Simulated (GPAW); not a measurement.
# Energy-loss spectra of Mg2Ge at finite momentum

What would EELS show for Mg2Ge at finite q? The cell comes from an older database entry, whose edges can differ from later determinations, mostly by under a per cent.

Program: GPAW 26.7.0. Level of theory: DFT, RPBE, plane-wave PAW (GPAW data sets), scalar-relativistic, RPA, finite momentum transfer. Results are calculated unless marked as measured.

This is a report of a sequence of runs, with most program output left out.

The database entry behind the starting cell differs from later determinations by our own check (0.1 to 0.3 % short, probably kX units), so it need not match the best structure at ambient conditions.

### 1. Set-up

It takes space group Fm-3m (No. 225, cubic). Conventional cell: a = 6.378 Å, b = 6.378 Å, c = 6.378 Å, α = 90.00°, β = 90.00°, γ = 90.00°. Nearest to Ge lie 8 Mg at 2.76 Å. Nearest to Mg lie 4 Ge at 2.76 Å. Farther neighbours are not listed.

Coordinates:

```cif
data_structure
_symmetry_space_group_name_H-M 'P 1'
_symmetry_Int_Tables_number 1
_cell_length_a 4.5099
_cell_length_b 4.5099
_cell_length_c 4.5099
_cell_angle_alpha 60.000
_cell_angle_beta 60.000
_cell_angle_gamma 60.000
_cell_volume 64.86
loop_
_atom_site_label
_atom_site_type_symbol
_atom_site_fract_x
_atom_site_fract_y
_atom_site_fract_z
_atom_site_occupancy
Ge1 Ge 0.00000 0.00000 0.00000 1
Mg2 Mg 0.75000 0.75000 0.75000 1
Mg3 Mg 0.25000 0.25000 0.25000 1
```

### 2. Ground state

The self-consistent density comes first; it also tells whether there is a gap, which decides the occupations and the need for a Drude term.

This step: DFT, RPBE, plane-wave PAW (GPAW data sets), scalar-relativistic, ground state (GPAW 26.7.0).

Input file gs.py:

```python
from ase import Atoms
from ase.dft.bandgap import bandgap
from gpaw import GPAW, PW, FermiDirac

atoms = Atoms(['Ge', 'Mg', 'Mg'],
              cell=[[0.00000000, 3.18900000, 3.18900000],
                    [3.18900000, 0.00000000, 3.18900000],
                    [3.18900000, 3.18900000, 0.00000000]],
              scaled_positions=[[0.00000000, 0.00000000, 0.00000000],
                                [0.75000000, 0.75000000, 0.75000000],
                                [0.25000000, 0.25000000, 0.25000000]],
              pbc=[True, True, True])
atoms.calc = GPAW(mode=PW(500), xc='RPBE', kpts={'size': (6, 6, 6), 'gamma': True},
                  occupations=FermiDirac(0.05), maxiter=150, txt='gs.txt')
print('energy (eV)', atoms.get_potential_energy())
print('Fermi level (eV)', atoms.calc.get_fermi_level())
print('valence electrons', atoms.calc.get_number_of_electrons())
print('gap (eV)', bandgap(atoms.calc, output=None)[0])
print('direct gap (eV)', bandgap(atoms.calc, direct=True, output=None)[0])
atoms.calc.write('gs.gpw')
```

Command:

```console
$ OMP_NUM_THREADS=1 python gs.py
```

It took 12 s on 1 thread of Arm Neoverse V1, shared host; peak memory 0.15 GiB.

Read-outs, printed or worked out from the files:

- energy: -7.760 eV
- Fermi energy: 4.725 eV
- electrons: 24

The gap, 0.15 eV, is so small that the occupations stay smeared.

### 3. Bands for the response

The response needs many more empty bands than the density does.

This step: DFT, RPBE, plane-wave PAW (GPAW data sets), scalar-relativistic, bands at fixed density (GPAW 26.7.0).

Input file nscf.py:

```python
from ase.dft.bandgap import bandgap
from gpaw import GPAW, FermiDirac

calc = GPAW('gs.gpw').fixed_density(kpts={'size': (12, 12, 12), 'gamma': True}, nbands=50, convergence={'bands': 44},
                                    occupations=FermiDirac(0.05), txt='nscf.txt')
print('gap (eV)', bandgap(calc, output=None)[0])
print('direct gap (eV)', bandgap(calc, direct=True, output=None)[0])
print('top band over the Fermi level (eV)', min(calc.get_eigenvalues(kpt=k)[43] for k in range(len(calc.get_ibz_k_points()))) - calc.get_fermi_level())
calc.write('full.gpw', mode='all')
```

Command:

```console
$ OMP_NUM_THREADS=1 python nscf.py
```

Wall time 2.7 min (1 thread); peak memory 0.27 GiB.

### 4. Loss at finite momentum

At finite momentum transfer the loss function −Im 1/ε shows plasmons and single-particle transitions.

This step: DFT, RPBE, plane-wave PAW (GPAW data sets), scalar-relativistic, RPA, finite momentum transfer (GPAW 26.7.0).

Input file eels.py:

```python
import numpy as np
from gpaw.response.df import DielectricFunction

df = DielectricFunction('full.gpw', frequencies={'type': 'nonlinear', 'domega0': 0.03, 'omega2': 8},
                        ecut=80,
                        eta=0.2,
                        nbands=44,
                        txt='df.txt')
for i, q_c in enumerate([[0.0833333333, 0.0000000000, 0.0000000000], [0.1666666667, 0.0000000000, 0.0000000000], [0.3333333333, 0.0000000000, 0.0000000000], [0.5000000000, 0.0000000000, 0.0000000000], [0.7500000000, 0.0000000000, 0.0000000000], [1.0000000000, 0.0000000000, 0.0000000000]]):
    df.get_eels_spectrum(xc='RPA', q_c=np.array(q_c), filename=f'eels_{i}.csv')
```

Command:

```console
$ OMP_NUM_THREADS=1 python eels.py
```

It took 4.3 min on 1 thread; peak memory 0.53 GiB.

Numbers from this step:

```
centre of weight of the strongest loss peak in the window : 12.84 eV
```

The momentum lies along (-0.58, 0.58, 0.58); shown as far as the bands summed reach, 28 eV; sum at mesh points, not converged in k. Table of loss function −Im 1/ε(q,E) by energy loss; read off at these points:

| energy loss (eV) | q = 0.14 Å⁻¹ | q = 0.28 Å⁻¹ | q = 0.57 Å⁻¹ | q = 0.85 Å⁻¹ | q = 1.28 Å⁻¹ |
| --- | --- | --- | --- | --- | --- |
| 0.0 | 0 | 0 | 0 | 0 | 0 |
| 1.0 | 0.00433 | 0.00385 | 0.00371 | 0.00418 | 0.00271 |
| 2.0 | 0.0128 | 0.0111 | 0.0112 | 0.00983 | 0.00758 |
| 3.0 | 0.0329 | 0.0314 | 0.0201 | 0.0170 | 0.0258 |
| 4.0 | 0.0660 | 0.0542 | 0.0365 | 0.0362 | 0.0475 |
| 5.0 | 0.0863 | 0.0842 | 0.0640 | 0.0591 | 0.103 |
| 6.0 | 0.144 | 0.107 | 0.102 | 0.124 | 0.153 |
| 7.0 | 0.151 | 0.169 | 0.131 | 0.156 | 0.181 |
| 8.0 | 0.226 | 0.212 | 0.210 | 0.186 | 0.180 |
| 9.0 | 0.308 | 0.300 | 0.293 | 0.256 | 0.212 |
| 10.0 | 0.527 | 0.516 | 0.496 | 0.425 | 0.260 |
| 11.0 | 1.04 | 0.922 | 0.806 | 0.633 | 0.343 |
| 12.0 | 2.83 | 2.46 | 1.34 | 0.732 | 0.420 |
| 12.8 | 5.49 | 4.50 | 2.07 | 0.870 | 0.472 |
| 13.0 | 5.24 | 4.58 | 2.26 | 0.896 | 0.483 |
| 14.0 | 2.18 | 2.73 | 2.90 | 1.28 | 0.462 |
| 15.0 | 1.57 | 1.67 | 2.59 | 1.92 | 0.592 |
| 16.0 | 1.02 | 1.14 | 1.68 | 2.33 | 0.798 |
| 17.0 | 0.607 | 0.701 | 1.11 | 1.97 | 1.02 |
| 18.0 | 0.471 | 0.549 | 0.824 | 1.65 | 1.30 |
| 19.0 | 0.392 | 0.440 | 0.565 | 0.873 | 1.35 |
| 20.0 | 0.368 | 0.368 | 0.422 | 0.609 | 1.33 |
| 21.0 | 0.304 | 0.298 | 0.292 | 0.407 | 1.23 |
| 22.0 | 0.249 | 0.241 | 0.209 | 0.268 | 0.857 |
| 23.0 | 0.181 | 0.162 | 0.152 | 0.187 | 0.549 |
| 24.0 | 0.118 | 0.107 | 0.108 | 0.133 | 0.368 |
| 25.0 | 0.0909 | 0.0861 | 0.0879 | 0.110 | 0.278 |
| 26.0 | 0.0801 | 0.0757 | 0.0779 | 0.0898 | 0.210 |
| 27.0 | 0.0600 | 0.0651 | 0.0603 | 0.0740 | 0.172 |

The loss function −Im 1/ε(q,E) (q = 0.14 Å⁻¹) has its highest peak at 12.8 eV.

### 5. Summary of results

* centre of weight of the strongest loss peak in the window (loss at finite momentum, q = 0.14 per Å): 12.8 eV

What this shows: At q = 0.14 Å⁻¹ the loss function has distinct maxima near 12.8 eV. Heights and fine structure depend on the k-mesh and the broadening typed. The window ends at 28 eV, and stronger loss can lie above it. 

[Machine, clock and banner lines and Python warnings are left out of the logs.]

[Logs are printed without paths, hosts, clocks, repeated set-up lines and the standing remarks that a program may print on its own settings, such as how far it seeks lower states.]

[Hosts, paths, dates, database ids (printed as entryN), source tags and the programs' standing remarks are cut or masked in the printed files.]
